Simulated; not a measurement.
# What Li2HN (R3m) distorts into, part 2 of 2

Which phase does Li2HN (R3m) fall into along its unstable mode, and how much energy does it gain?

DFT LDA, scalar-relativistic, plane waves, PAW; PAW set soft_1.

So far. Step 5 (Energy along the mode, all amplitudes (two of the runs …): The lowest of the steps tried is at 0.22 Å, 1.93 meV/atom below the parent; the bottom of the well need not coincide with a step. Step 7 (The new phase in its own primitive cell): The largest force component left is 0.80 meV/Å and the pressure is -0.002 GPa, within the tolerances set. The cell now holds 7.40 Å³/atom. The relaxed cell has a, b, c = 5.136, 10.359, 3.340 Å (conventional setting).

## (8) Modes of the new phase, k-mesh 10×10×10

A relaxed structure may still be a saddle point, so its zone-centre modes are computed. The response to a homogeneous field gives the Born charges and the dielectric tensor.

Input file input.yaml:

```yaml
crystal:
  lattice:
    - [-2.5679475356, 5.1795249938, 1.6698286719]
    - [2.5679475356, -5.1795249938, 1.6698286719]
    - [2.5679475356, 5.1795249938, -1.6698286719]
  atoms:
    - { symbol: Li, position: [0.120028554, 0.2168144515, 0.4101975443] }
    - { symbol: Li, position: [0.5104784091, 0.2266337832, 0.7161553741] }
    - { symbol: Li, position: [0.8066169072, 0.2168144515, 0.0967858975] }
    - { symbol: Li, position: [0.120028554, 0.7098310097, 0.9032141025] }
    - { symbol: Li, position: [0.5104784091, 0.794323035, 0.2838446259] }
    - { symbol: Li, position: [0.8066169072, 0.7098310097, 0.5898024557] }
    - { symbol: H, position: [0.89728932, 0.1604921402, 0.7367971798] }
    - { symbol: H, position: [0.239272591, 0.239272591, 0.0] }
    - { symbol: H, position: [0.4236949604, 0.1604921402, 0.2632028202] }
    - { symbol: "N", position: [0.6178786023, 0.9568280697, 0.6610505326] }
    - { symbol: "N", position: [0.9309986822, 0.9309986822, 0.0] }
    - { symbol: "N", position: [0.2957775371, 0.9568280697, 0.3389494674] }
kpoints:
  mp_grid: { grid: [10, 10, 10] }
hamiltonian:
  xc: lda
  pseudopotentials: { kind: paw, paw: { folder: soft_1 }, xc_functional: pbe }
scf:
  occupations: { method: fixed }
output:
  eigenvalues: true
phonons:
  method: dfpt
  dielectric: true
  rigid_motions: translations
```

Command:

```sh
> dft run input.yaml --threads 4 --pin off --max-ram 10240MiB --backend cpu --events-out ev --progress --plain --runs-dir out
```

Elapsed: 11 min, on 4 threads of Intel Xeon Platinum 8375C at 2.90GHz (Ice Lake), shared host; peak memory 5 GiB.

Numbers from this step:

- sum-rule residual before enforcement: 1.21e-4 eV/Å²
- miss of the charge sum rule: 3.92e-5 e
- point group: mm2
- highest optical mode at the zone centre (no LO-TO term): 3365 cm⁻¹
- lowest optical zone-centre mode: -578.0 cm⁻¹
- mean high-frequency dielectric constant: 3.765
- largest Born charge (third of the trace): -1.866 e
- top of the zone-centre spectrum with the field: 3365 cm⁻¹

Without the LO-TO term. Patterns of degenerate modes are one choice out of their space. The modes at Γ (shares of kinetic energy by element, %) (negative means imaginary); the lowest 24 and highest 6 of 36:

| mode | frequency (cm⁻¹) | symmetry | Li % | H % | N % |
| --- | --- | --- | --- | --- | --- |
| 1 | -578.0 | B2 | 4 | 94 | 2 |
| 2 | 0.0 | acoustic | 48 | 3 | 48 |
| 3 | 0.0 | acoustic | 48 | 3 | 48 |
| 4 | 0.0 | acoustic | 48 | 3 | 48 |
| 5 | 94.5 | B1 | 87 | 9 | 4 |
| 6 | 193.8 | A2 | 90 | 3 | 7 |
| 7 | 216.1 | A1 | 60 | 11 | 29 |
| 8 | 273.7 | A2 | 88 | 6 | 7 |
| 9 | 274.6 | B1 | 98 | 0 | 2 |
| 10 | 275.8 | B2 | 16 | 6 | 78 |
| 11 | 316.6 | A1 | 0 | 6 | 94 |
| 12 | 317.6 | B1 | 53 | 5 | 43 |
| 13 | 345.5 | B2 | 41 | 3 | 56 |
| 14 | 368.4 | A1 | 42 | 8 | 50 |
| 15 | 368.9 | B1 | 81 | 6 | 13 |
| 16 | 382.2 | B2 | 0 | 1 | 98 |
| 17 | 385.5 | A2 | 50 | 1 | 49 |
| 18 | 401.6 | A1 | 59 | 2 | 38 |
| 19 | 406.1 | B1 | 23 | 0 | 77 |
| 20 | 422.8 | A2 | 64 | 0 | 36 |
| 21 | 453.9 | B2 | 91 | 1 | 8 |
| 22 | 477.5 | A1 | 92 | 1 | 7 |
| 23 | 489.2 | B1 | 87 | 1 | 12 |
| 24 | 515.5 | A2 | 98 | 2 | 0 |
| 31 | 989.7 | A2 | 11 | 88 | 1 |
| 32 | 992.3 | A1 | 21 | 79 | 0 |
| 33 | 1103.4 | B1 | 10 | 89 | 0 |
| 34 | 3204.6 | A1 | 0 | 93 | 7 |
| 35 | 3205.2 | B2 | 0 | 93 | 7 |
| 36 | 3364.8 | A1 | 0 | 94 | 6 |

Displacements in mode 1 (-578.0 cm⁻¹), the largest set to 1:
```
Li1  0.01  0.01 -0.02
Li2  0.00 -0.04  0.00
Li3 -0.01  0.01  0.02
Li4 -0.01  0.01 -0.02
Li5  0.00 -0.04  0.00
Li6  0.01  0.01  0.02
H7   0.00  0.01 -0.03
H8   0.00  1.00  0.00
H9   0.00  0.01  0.03
N10  0.00 -0.01 -0.01
N11  0.00 -0.03  0.00
N12  0.00 -0.01  0.01
```

Displacements in mode 21 (453.9 cm⁻¹), the largest set to 1:
```
Li1 -0.36 -0.17 -1.00
Li2  0.00 -0.23  0.00
Li3  0.36 -0.17  1.00
Li4  0.36 -0.17 -1.00
Li5  0.00 -0.23  0.00
Li6 -0.36 -0.17  1.00
H7   0.00  0.22  0.23
H8   0.00 -0.35  0.00
H9   0.00  0.22 -0.23
N10  0.00  0.22  0.21
N11  0.00  0.13  0.00
N12  0.00  0.22 -0.21
```

Optical modes at the zone centre, without and with the macroscopic field of the longitudinal modes; each column is sorted by frequency, so a row need not hold one and the same mode. Modes with and without the field, by row:

```
rank among optical modes  no field (cm⁻¹)  q along (1, 0, 0) (cm⁻¹)  q along (0, 1, 0) (cm⁻¹)  q along (0, 0, 1) (cm⁻¹)
                       1             -578                      -578                    -569.4                      -578
                       2             94.5                      94.5                      94.5                      94.5
                       3            193.8                     193.8                     193.8                     193.8
                       4            216.1                     216.1                     216.1                       223
                       5            273.7                     273.7                     273.7                     273.7
                       6            274.6                     275.5                     274.6                     274.6
                       7            275.8                     275.8                       281                     275.8
                       8            316.6                     316.6                     316.6                     316.6
                       9            317.6                     345.5                     317.6                     317.6
                      10            345.5                     352.8                     368.4                     345.5
                      11            368.4                     368.4                     368.9                     368.9
                      12            368.9                     382.2                     382.1                     382.2
                      13            382.2                     385.5                     385.5                     383.7
                      14            385.5                     400.1                     401.6                     385.5
                      15            401.6                     401.6                     406.1                     406.1
                      16            406.1                     422.8                     422.8                     422.8
                      17            422.8                     453.9                       440                     453.9
                      18            453.9                     456.1                     477.5                     476.7
                      19            477.5                     477.5                     489.2                     489.2
                      20            489.2                     515.5                     515.5                     515.5
                      21            515.5                     547.9                     547.9                     542.7
                      22            547.9                     563.4                     550.9                     563.4
                      23            563.4                     586.8                     570.6                     586.8
                      24            586.8                     606.5                     606.5                     599.3
                      25            606.5                     624.7                     625.6                     606.6
                      26              924                       924                     926.3                       924
                      27              949                     954.5                       949                       949
                      28            989.7                     989.7                     989.7                     989.7
                      29            992.3                     992.3                     992.3                     997.7
                      30             1103                      1106                      1103                      1103
                      31             3205                      3205                      3205                      3205
                      32             3205                      3205                      3205                      3205
                      33             3365                      3365                      3365                      3365
```

Born charge (rows field, columns displacement) (e), principal values of the symmetric part by kind of site:

| atom | atoms with these values | low | middle | high | mean |
| --- | --- | --- | --- | --- | --- |
| Li1 | 4 | 0.79 | 0.81 | 0.91 | 0.84 |
| Li2 | 2 | 0.87 | 0.90 | 0.91 | 0.89 |
| H7 | 2 | -0.21 | 0.35 | 0.36 | 0.16 |
| H8 | 1 | -0.13 | 0.25 | 0.28 | 0.13 |
| N10 | 2 | -2.05 | -1.99 | -1.56 | -1.87 |
| N11 | 1 | -2.04 | -1.93 | -1.62 | -1.86 |

In full for H8:

```
 0.28  0.00  0.00
 0.00  0.25  0.00
 0.00  0.00 -0.13
```

High-frequency dielectric tensor:

```
3.98 0.00 0.00
0.00 3.65 0.00
0.00 0.00 3.67
```

Transverse modes; imaginary modes are left out. Lines of the infrared spectrum (strongest = 100):

```csv
position (cm⁻¹),lines merged,relative intensity
216,1,5.1
275,1,2.5
276,1,9.0
318,1,83
346,1,100
368,1,52
369,1,29
382,1,0.1
402,1,56
406,1,8.5
454,1,11
478,1,0.6
489,1,25
548,1,1.3
563,1,1.0
587,1,3.5
924,1,1.6
949,1,4.3
992,1,4.5
1103,1,2.4
3205,2,1.5
```

Before it was imposed, the acoustic sum rule was missed by 1.2e-4 eV/Å² and the charge sum rule by 3.9e-5 e. Small misses are needed for a sound result but don't prove that mesh and cutoff are converged. The lowest optical mode is imaginary, 578.0i cm⁻¹, so the energy falls along it.

## (9) The phases reached

The phases reached along the modes that were followed are set side by side.

Energies are those of the first relaxation, on the mesh of the frozen mode; space group, volume and gap are those of the last relaxation. Phases, by row:

```
                   mode frozen in  space group  energy from parent (meV/atom)  volume (Å³/atom)  gap on mesh (eV)  lowest zone-centre optical mode (cm⁻¹)  largest shift (Å)
                           parent          R3m                              0             7.758             2.893                                       –                  –
 q = (0, 0.333, 0.333), 474i cm⁻¹           Cm                         -63.96              7.31             2.353                                     140              0.944
q = (0, 0.333, -0.333), 468i cm⁻¹         Imm2                         -52.69               7.4             2.432                                    -578              0.804
```

## (10) Results

```yaml
unstable_mode_of_the_parent: q = (0, 0.333, -0.333), 468i cm⁻¹
depth_at_the_lowest_point_sampled: 1.93 meV/atom
largest_atomic_shift_at_that_point: 0.22 Å
space_group_reached_within_0p01_a: Imm2
energy_gained_over_the_parent_first_relaxation_on_the_mesh_of_the_frozen_mode: 52.7 meV/atom
volume_per_atom_phase_reached: 7.40 Å³
gap_on_the_k_mesh_phase_reached: 2.43 eV
lowest_optical_zone_centre_mode_phase_reached: -578 cm⁻¹
highest_optical_mode_at_the_zone_centre_no_lo_to_term_phase_reached: 3365 cm⁻¹
```

Along this mode the structure falls into Imm2, 52.7 meV/atom below the parent. At the parent's cell the well is 1.928 meV/atom deep on the steps tried, with its lowest point at a shift of 0.22 Å. Relaxing atoms and cell changes the gain by +50.76 meV/atom against the lowest step (energies at zero smearing). Most of the total comes from this relaxation. The new phase still has an imaginary mode at the zone centre of its cell, so it is a saddle point on the way to a lower structure. Of the 2 patterns followed to their end from this parent, this one ends 11.3 meV/atom above the lowest, Cm. Each path keeps the symmetry of its pattern, so a lower phase may lie along a pattern not tried. The program warns that the interpolation holds no quadrupole term, so branches close to Γ can be off in this crystal. The PAW files were made for PBE and serve the other functionals too.

[Logs are printed without paths, hosts, clocks, repeated set-up lines and the standing remarks that a program may print on its own settings, such as how far it seeks lower states.]

[Hosts, paths, dates, database ids (printed as entryN), source tags and the programs' standing remarks are cut or masked in the printed files.]
